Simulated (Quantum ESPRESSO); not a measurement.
**MnB: orders under volume**

Wanted: the trend of the moments of MnB with volume.

Method: PBE; plane waves with GBRV 1.5 PBE potentials, no spin-orbit coupling, in Quantum ESPRESSO 7.5.

## (1) The structure

Symmetry: Pnma, No. 62, orthorhombic system. Conventional cell: a = 5.563 Å, b = 2.977 Å, c = 4.147 Å, α = 90.00°, β = 90.00°, γ = 90.00°. Nearest to Mn lie 7 B at 2.19 to 2.25 Å. Nearest to B lie 2 B at 1.80 Å and 7 Mn at 2.19 to 2.25 Å. Farther neighbours are not listed.

Coordinates:

```cif
data_structure
_symmetry_space_group_name_H-M 'P 1'
_symmetry_Int_Tables_number 1
_cell_length_a 5.5632
_cell_length_b 2.9769
_cell_length_c 4.1472
_cell_angle_alpha 90.000
_cell_angle_beta 90.000
_cell_angle_gamma 90.000
_cell_volume 68.68
loop_
_atom_site_label
_atom_site_type_symbol
_atom_site_fract_x
_atom_site_fract_y
_atom_site_fract_z
_atom_site_occupancy
Mn1 Mn 0.17588 0.25000 0.12083 1
Mn2 Mn 0.32412 0.75000 0.62083 1
Mn3 Mn 0.67588 0.25000 0.37917 1
Mn4 Mn 0.82412 0.75000 0.87917 1
B5 B 0.03410 0.25000 0.61280 1
B6 B 0.46590 0.75000 0.11280 1
B7 B 0.53410 0.25000 0.88720 1
B8 B 0.96590 0.75000 0.38720 1
```

The cell comes from the Crystallography Open Database.

## (2) Volume 0.92, ferro ++++

All lengths scale alike; the factor is that of the volume. Atoms keep their fractional places. Seeded atoms are those given a starting moment.

The input, pw.in:

```
&CONTROL
  calculation = 'scf'
  prefix = 'pwscf'
  outdir = './tmp'
  pseudo_dir = './pseudo'
  disk_io = 'nowf'
  tprnfor = .true.
  tstress = .true.
/
&SYSTEM
  ibrav = 0
  celldm(1) = 8
  nat = 8
  ntyp = 2
  ecutwfc = 40
  ecutrho = 280
  nbnd = 55
  occupations = 'smearing'
  smearing = 'fd'
  degauss = 0.00367493
  nspin = 2
  starting_magnetization(1) = 0.2333
  starting_magnetization(2) = 0
/
&ELECTRONS
  conv_thr = 1.6d-08
  electron_maxstep = 150
  mixing_beta = 0.3
/
ATOMIC_SPECIES
Mn     54.9380 mn_pbe_v1.5.uspp.F.UPF
B      10.8100 b_pbe_v1.4.uspp.F.UPF
CELL_PARAMETERS alat
   1.2780899621006    0.0000000000000    0.0000000000000
   0.0000000000000    0.6839039426862    0.0000000000000
   0.0000000000000    0.0000000000000    0.9527909834134
ATOMIC_POSITIONS crystal
Mn      0.1758800000    0.2500000000    0.1208300000
Mn      0.3241200000    0.7500000000    0.6208300000
Mn      0.6758800000    0.2500000000    0.3791700000
Mn      0.8241200000    0.7500000000    0.8791700000
B       0.0341000000    0.2500000000    0.6128000000
B       0.4659000000    0.7500000000    0.1128000000
B       0.5341000000    0.2500000000    0.8872000000
B       0.9659000000    0.7500000000    0.3872000000
K_POINTS automatic
6 10 8 0 0 0
```

The run is started by

```sh
$ OMP_NUM_THREADS=1 mpirun -n 4 pw.x -nk 4 -in pw.in > pw.out
```

What it wrote:

```text
Program PWSCF v.7.5 starts

     Message from routine setup:
     using ibrav=0 with symmetry is DISCOURAGED, use correct ibrav instead

     K-points division:     npool     =       4
     Subspace diagonalization in iterative solution of the eigenvalue problem:

     bravais-lattice index     =            0
     lattice parameter (alat)  =       8.0000  a.u.
     unit-cell volume          =     426.4068 (a.u.)^3
     number of atoms/cell      =            8
     number of atomic types    =            2
     number of electrons       =        72.00
     number of Kohn-Sham states=           55
     kinetic-energy cutoff     =      40.0000  Ry
     charge density cutoff     =     280.0000  Ry
     scf convergence threshold =      1.6E-08
     mixing beta               =       0.3000
     number of iterations used =            8  plain     mixing
     Exchange-correlation=  SLA  PW   PBX  PBC
                           (   1   4   3   4   0   0   0)

     celldm(1)=   8.000000  celldm(2)=   0.000000  celldm(3)=   0.000000
     celldm(4)=   0.000000  celldm(5)=   0.000000  celldm(6)=   0.000000

     crystal axes: (cart. coord. in units of alat)
               a(1) = (   1.278090   0.000000   0.000000 )
               a(2) = (   0.000000   0.683904   0.000000 )
               a(3) = (   0.000000   0.000000   0.952791 )

     reciprocal axes: (cart. coord. in units 2 pi/alat)
               b(1) = (  0.782418  0.000000  0.000000 )
               b(2) = (  0.000000  1.462194  0.000000 )
               b(3) = (  0.000000  0.000000  1.049548 )

     PseudoPot. # 1 for Mn read from file:
     mn_pbe_v1.5.uspp.F.UPF
     Pseudo is Ultrasoft + core correction, Zval = 15.0

     PseudoPot. # 2 for B  read from file:
     b_pbe_v1.4.uspp.F.UPF
     Pseudo is Ultrasoft + core correction, Zval =  3.0

     atomic species   valence    mass     pseudopotential
     Mn               15.00    54.93800     Mn( 1.00)
     B                 3.00    10.81000     B ( 1.00)

     Starting magnetic structure
     atomic species   magnetization
     Mn              0.233
     B               0.000

      8 Sym. Ops., with inversion, found ( 6 have fractional translation)

   Cartesian axes

     site n.     atom                  positions (alat units)
         1        Mn     tau(   1) = (   0.2247905   0.1709760   0.1151257  )
         2        Mn     tau(   2) = (   0.4142545   0.5129280   0.5915212  )
         3        Mn     tau(   3) = (   0.8638354   0.1709760   0.3612698  )
         4        Mn     tau(   4) = (   1.0532995   0.5129280   0.8376652  )
         5        B      tau(   5) = (   0.0435829   0.1709760   0.5838703  )
         6        B      tau(   6) = (   0.5954621   0.5129280   0.1074748  )
         7        B      tau(   7) = (   0.6826278   0.1709760   0.8453162  )
         8        B      tau(   8) = (   1.2345071   0.5129280   0.3689207  )

     number of k points=   120  Fermi-Dirac smearing, width (Ry)=  0.0037

     Number of k-points >= 100: set verbosity='high' to print them.

     Dense  grid:    33719 G-vectors     FFT dimensions: (  60,  30,  48)

     Smooth grid:    14525 G-vectors     FFT dimensions: (  48,  24,  32)

     Check: negative core charge=   -0.000059
     Generating pointlists ...
     new r_m :   0.2073 (alat units)  1.6584 (a.u.) for type    1
     new r_m :   0.1704 (alat units)  1.3636 (a.u.) for type    2

     Initial potential from superposition of free atoms

     starting charge      69.9985, renormalised to      72.0000
     Starting wfcs are   68 randomized atomic wfcs

     Self-consistent Calculation

     iteration #  1     ecut=    40.00 Ry     beta= 0.30
     Davidson diagonalization with overlap
     ethr =  1.00E-02,  avg # of iterations =  2.2

     total energy              =    -868.20359137 Ry
     estimated scf accuracy    <       9.68965153 Ry

     total magnetization       =     6.73 Bohr mag/cell
     absolute magnetization    =     7.30 Bohr mag/cell

     iteration #  2     ecut=    40.00 Ry     beta= 0.30
     Davidson diagonalization with overlap
     ethr =  1.00E-02,  avg # of iterations =  2.0

     total energy              =    -870.37393561 Ry
     estimated scf accuracy    <       1.63421098 Ry

     total magnetization       =     8.17 Bohr mag/cell
     absolute magnetization    =     9.30 Bohr mag/cell

     [... further iterations left out ...]

     iteration # 11     ecut=    40.00 Ry     beta= 0.30
     Davidson diagonalization with overlap
     ethr =  1.91E-09,  avg # of iterations =  2.0

     total energy              =    -870.68684190 Ry
     estimated scf accuracy    <       0.00000020 Ry

     total magnetization       =     7.06 Bohr mag/cell
     absolute magnetization    =     7.80 Bohr mag/cell

     iteration # 12     ecut=    40.00 Ry     beta= 0.30
     Davidson diagonalization with overlap
     ethr =  2.80E-10,  avg # of iterations =  2.4

     Magnetic moment per site  (integrated on atomic sphere of radius R)
     atom   1 (R=0.207)  charge= 12.5680  magn=  1.7211
     atom   2 (R=0.207)  charge= 12.5680  magn=  1.7211
     atom   3 (R=0.207)  charge= 12.5680  magn=  1.7211
     atom   4 (R=0.207)  charge= 12.5680  magn=  1.7211
     atom   5 (R=0.170)  charge=  1.4134  magn= -0.0551
     atom   6 (R=0.170)  charge=  1.4134  magn= -0.0551
     atom   7 (R=0.170)  charge=  1.4134  magn= -0.0551
     atom   8 (R=0.170)  charge=  1.4134  magn= -0.0551

     End of self-consistent calculation

     Number of k-points >= 100: set verbosity='high' to print the bands.

     the Fermi energy is    18.7400 ev

!    total energy              =    -870.68684277 Ry
     estimated scf accuracy    <       0.00000001 Ry
     smearing contrib. (-TS)   =      -0.00298570 Ry
     internal energy E=F+TS    =    -870.68385707 Ry

     The total energy is F=E-TS. E is the sum of the following terms:
     one-electron contribution =    -348.72151820 Ry
     hartree contribution      =     220.32184674 Ry
     xc contribution           =    -118.94393566 Ry
     ewald contribution        =    -623.34024996 Ry

     total magnetization       =     7.05 Bohr mag/cell
     absolute magnetization    =     7.79 Bohr mag/cell

     convergence has been achieved in  12 iterations

     Forces acting on atoms (cartesian axes, Ry/au):

     atom    1 type  1   force =     0.00022277    0.00000000    0.00039434
     atom    2 type  1   force =    -0.00022277    0.00000000    0.00039434
     atom    3 type  1   force =     0.00022277    0.00000000   -0.00039434
     atom    4 type  1   force =    -0.00022277    0.00000000   -0.00039434
     atom    5 type  2   force =     0.00115953    0.00000000    0.01138041
     atom    6 type  2   force =    -0.00115953    0.00000000    0.01138041
     atom    7 type  2   force =     0.00115953    0.00000000   -0.01138041
     atom    8 type  2   force =    -0.00115953    0.00000000   -0.01138041

     Total force =     0.022897     Total SCF correction =     0.000051

     Computing stress (Cartesian axis) and pressure

          total   stress  (Ry/bohr**3)                   (kbar)     P=      164.82
   0.00078483   0.00000000   0.00000000          115.45        0.00        0.00
   0.00000000   0.00140750   0.00000000            0.00      207.05        0.00
   0.00000000   0.00000000   0.00116888            0.00        0.00      171.95

=------------------------------------------------------------------------------=
   JOB DONE.
=------------------------------------------------------------------------------=
```

The job ended after 2.3 min (4 MPI ranks of Arm Neoverse V1, shared host; peak memory 0.74 GiB).

Spin moment in the atom's sphere by atom:

```csv
atom,spin moment in the atom's sphere (μB)
Mn1,1.72
Mn2,1.72
Mn3,1.72
Mn4,1.72
B5,-0.06
B6,-0.06
B7,-0.06
B8,-0.06
```

Read from the output:

* smearing term TS: 0.04062 eV
* pressure: 16.48 GPa
* magnetization: 7.053 μB
* absolute magnetization: 7.788 μB
* final state: ferromagnetic

## (3) Volume 0.92, antiferro +--+

Edit pw.in of step 2 so:

```diff
@@ -13,6 +13,6 @@
   nat = 8
-  ntyp = 2
+  ntyp = 3
   ecutwfc = 40
   ecutrho = 280
-  nbnd = 55
+  nbnd = 48
   occupations = 'smearing'
@@ -22,3 +22,4 @@
   starting_magnetization(1) = 0.2333
-  starting_magnetization(2) = 0
+  starting_magnetization(2) = -0.2333
+  starting_magnetization(3) = 0
 /
@@ -30,3 +31,4 @@
 ATOMIC_SPECIES
-Mn     54.9380 mn_pbe_v1.5.uspp.F.UPF
+Mn1    54.9380 mn_pbe_v1.5.uspp.F.UPF
+Mn2    54.9380 mn_pbe_v1.5.uspp.F.UPF
 B      10.8100 b_pbe_v1.4.uspp.F.UPF
@@ -37,6 +39,6 @@
 ATOMIC_POSITIONS crystal
-Mn      0.1758800000    0.2500000000    0.1208300000
-Mn      0.3241200000    0.7500000000    0.6208300000
-Mn      0.6758800000    0.2500000000    0.3791700000
-Mn      0.8241200000    0.7500000000    0.8791700000
+Mn1     0.1758800000    0.2500000000    0.1208300000
+Mn2     0.3241200000    0.7500000000    0.6208300000
+Mn2     0.6758800000    0.2500000000    0.3791700000
+Mn1     0.8241200000    0.7500000000    0.8791700000
 B       0.0341000000    0.2500000000    0.6128000000
```

What it wrote:

```text
     [... lines left out ...]
Program PWSCF v.7.5 starts
     [... lines left out ...]
     number of atoms/cell      =            8
     [... lines left out ...]
     number of electrons       =        72.00
     number of Kohn-Sham states=           48
     kinetic-energy cutoff     =      40.0000  Ry
     charge density cutoff     =     280.0000  Ry
     scf convergence threshold =      1.6E-08
     [... lines left out ...]
      4 Sym. Ops., with inversion, found ( 2 have fractional translation)
     [... lines left out ...]
     number of k points=   156  Fermi-Dirac smearing, width (Ry)=  0.0037
     [... lines left out ...]
     iteration # 18     ecut=    40.00 Ry     beta= 0.30
     [... lines left out ...]
     Magnetic moment per site  (integrated on atomic sphere of radius R)
     atom   1 (R=0.207)  charge= 12.5605  magn=  0.9934
     atom   2 (R=0.207)  charge= 12.5609  magn= -0.9943
     atom   3 (R=0.207)  charge= 12.5609  magn= -0.9943
     atom   4 (R=0.207)  charge= 12.5605  magn=  0.9934
     atom   5 (R=0.170)  charge=  1.4100  magn= -0.0053
     atom   6 (R=0.170)  charge=  1.4115  magn=  0.0053
     atom   7 (R=0.170)  charge=  1.4115  magn=  0.0053
     atom   8 (R=0.170)  charge=  1.4100  magn= -0.0053
     [... lines left out ...]
     the Fermi energy is    18.7934 ev
!    total energy              =    -870.64631221 Ry
     estimated scf accuracy    <          2.3E-09 Ry
     smearing contrib. (-TS)   =      -0.00465976 Ry
     [... lines left out ...]
     total magnetization       =    -0.00 Bohr mag/cell
     absolute magnetization    =     4.47 Bohr mag/cell
     convergence has been achieved in  18 iterations
     [... lines left out ...]
     Total force =     0.025894     Total SCF correction =     0.000027
     [... lines left out ...]
          total   stress  (Ry/bohr**3)                   (kbar)     P=      103.36
     [... lines left out ...]
```

The job ended after 3.8 min (4 MPI ranks; peak memory 0.79 GiB).

Spin moment in the atom's sphere by atom:

```csv
atom,spin moment in the atom's sphere (μB)
Mn1,0.993
Mn2,-0.994
Mn3,-0.994
Mn4,0.993
B5,-0.005
B6,0.005
B7,0.005
B8,-0.005
```

This step gave:

```yaml
smearing_term_ts: 0.06340 eV
pressure: 10.34 GPa
magnetization: 0 μB
absolute_magnetization: 4.47 μB
final_state: antiferromagnetic
```

## (4) Volume 0.92, no spin polarisation

The input, pw.in:

```
&CONTROL
  calculation = 'scf'
  prefix = 'pwscf'
  outdir = './tmp'
  pseudo_dir = './pseudo'
  disk_io = 'nowf'
  tprnfor = .true.
  tstress = .true.
/
&SYSTEM
  ibrav = 0
  celldm(1) = 8
  nat = 8
  ntyp = 2
  ecutwfc = 40
  ecutrho = 280
  nbnd = 48
  occupations = 'smearing'
  smearing = 'fd'
  degauss = 0.00367493
/
&ELECTRONS
  conv_thr = 1.6d-08
  electron_maxstep = 150
  mixing_beta = 0.3
/
ATOMIC_SPECIES
Mn     54.9380 mn_pbe_v1.5.uspp.F.UPF
B      10.8100 b_pbe_v1.4.uspp.F.UPF
CELL_PARAMETERS alat
   1.2780899621006    0.0000000000000    0.0000000000000
   0.0000000000000    0.6839039426862    0.0000000000000
   0.0000000000000    0.0000000000000    0.9527909834134
ATOMIC_POSITIONS crystal
Mn      0.1758800000    0.2500000000    0.1208300000
Mn      0.3241200000    0.7500000000    0.6208300000
Mn      0.6758800000    0.2500000000    0.3791700000
Mn      0.8241200000    0.7500000000    0.8791700000
B       0.0341000000    0.2500000000    0.6128000000
B       0.4659000000    0.7500000000    0.1128000000
B       0.5341000000    0.2500000000    0.8872000000
B       0.9659000000    0.7500000000    0.3872000000
K_POINTS automatic
6 10 8 0 0 0
```

What it wrote:

```text
     [... lines left out ...]
Program PWSCF v.7.5 starts
     [... lines left out ...]
     number of atoms/cell      =            8
     [... lines left out ...]
     number of electrons       =        72.00
     number of Kohn-Sham states=           48
     kinetic-energy cutoff     =      40.0000  Ry
     charge density cutoff     =     280.0000  Ry
     scf convergence threshold =      1.6E-08
     [... lines left out ...]
      8 Sym. Ops., with inversion, found ( 6 have fractional translation)
     [... lines left out ...]
     number of k points=   120  Fermi-Dirac smearing, width (Ry)=  0.0037
     [... lines left out ...]
     iteration # 11     ecut=    40.00 Ry     beta= 0.30
     [... lines left out ...]
     the Fermi energy is    18.8006 ev
!    total energy              =    -870.64069321 Ry
     estimated scf accuracy    <       0.00000001 Ry
     smearing contrib. (-TS)   =      -0.00604429 Ry
     [... lines left out ...]
     convergence has been achieved in  11 iterations
     [... lines left out ...]
     Total force =     0.028707     Total SCF correction =     0.000080
     [... lines left out ...]
          total   stress  (Ry/bohr**3)                   (kbar)     P=       51.89
     [... lines left out ...]
```

Wall time 56 s (4 MPI ranks); peak memory 0.5 GiB.

This step gave:

```yaml
smearing_term_ts: 0.08224 eV
pressure: 5.189 GPa
final_state: non-magnetic (no spin polarisation)
```

(Continued in part 2 of 2.)

[Logs and program files are shortened in this print: banners, set-up blocks, solver, clock and traceback lines can be left out without a mark of their own.]

[Logs are printed without paths, hosts, clocks, repeated set-up lines and the standing remarks that a program may print on its own settings, such as how far it seeks lower states.]

[Hosts, paths, dates, database ids (printed as entryN), source tags and the programs' standing remarks are cut or masked in the printed files.]

[Where a cell is said to come from a database of computed structures, the database is the Materials Project.]
